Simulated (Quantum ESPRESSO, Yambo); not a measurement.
Planning a run of Yambo 5.3.0 on TiO2 (Anatase). The input:

```
HF_and_locXC
gw0
dyson
ppa
em1d
rim_cut
RandQpts= 1000000
RandGvec= 1 RL
EXXRLvcs= 76 Ry
VXCRLvcs= 304 Ry
Chimod= "HARTREE"
% BndsRnXp
 1 | 202 |
%
NGsBlkXp= 13 Ry
% LongDrXp
 1 | 1 | 1 |
%
% GbndRnge
 1 | 202 |
%
DysSolver= "n"
ExtendOut
PPAPntXp= 27.21138 eV
% QPkrange
 3 | 3 | 23 | 26 |
 1 | 1 | 23 | 26 |
 9 | 9 | 23 | 26 |
%
UseNLCC
```

```sh
OMP_NUM_THREADS=1 mpirun -n 8 yambo -F gw6.in -J gw6,gw2_W -C gw6 > gw6.log
```

The stored states that it reads are on a 4×4×4 mesh. Symmetry: I4_1/amd, No. 141, tetragonal system. The conventional cell has a = 3.784 Å, b = 3.784 Å, c = 9.515 Å, α = 90.00°, β = 90.00°, γ = 90.00°. Nearest to Ti lie 6 O at 1.93 to 1.98 Å. Nearest to O lie 3 Ti at 1.93 to 1.98 Å. Farther neighbours and most contacts between anions are not listed.

Question: How long will it take on 8 MPI ranks of Arm Neoverse V2, shared host, and how much memory?

It took 1.9 min; on shared hardware allow 56 s to 3.8 min. Peak host memory was 8.2 GiB.

The screening grows as filled bands × empty bands × pairs of k points, times the square of the screening basis for the matrix.

[Paths, hosts, dates, memory and timing lines, banners, echoed tables and standing remarks are left out of the program output.]

[Logs are printed without paths, hosts, clocks, repeated set-up lines and the standing remarks that a program may print on its own settings, such as how far it seeks lower states.]

[Runs of the session that timed out or met a known fault of the program may be left out.]

[Hosts, paths, dates, database ids (printed as entryN), source tags and the programs' standing remarks are cut or masked in the printed files.]

[This study's Quantum ESPRESSO runs used version 7.5.]
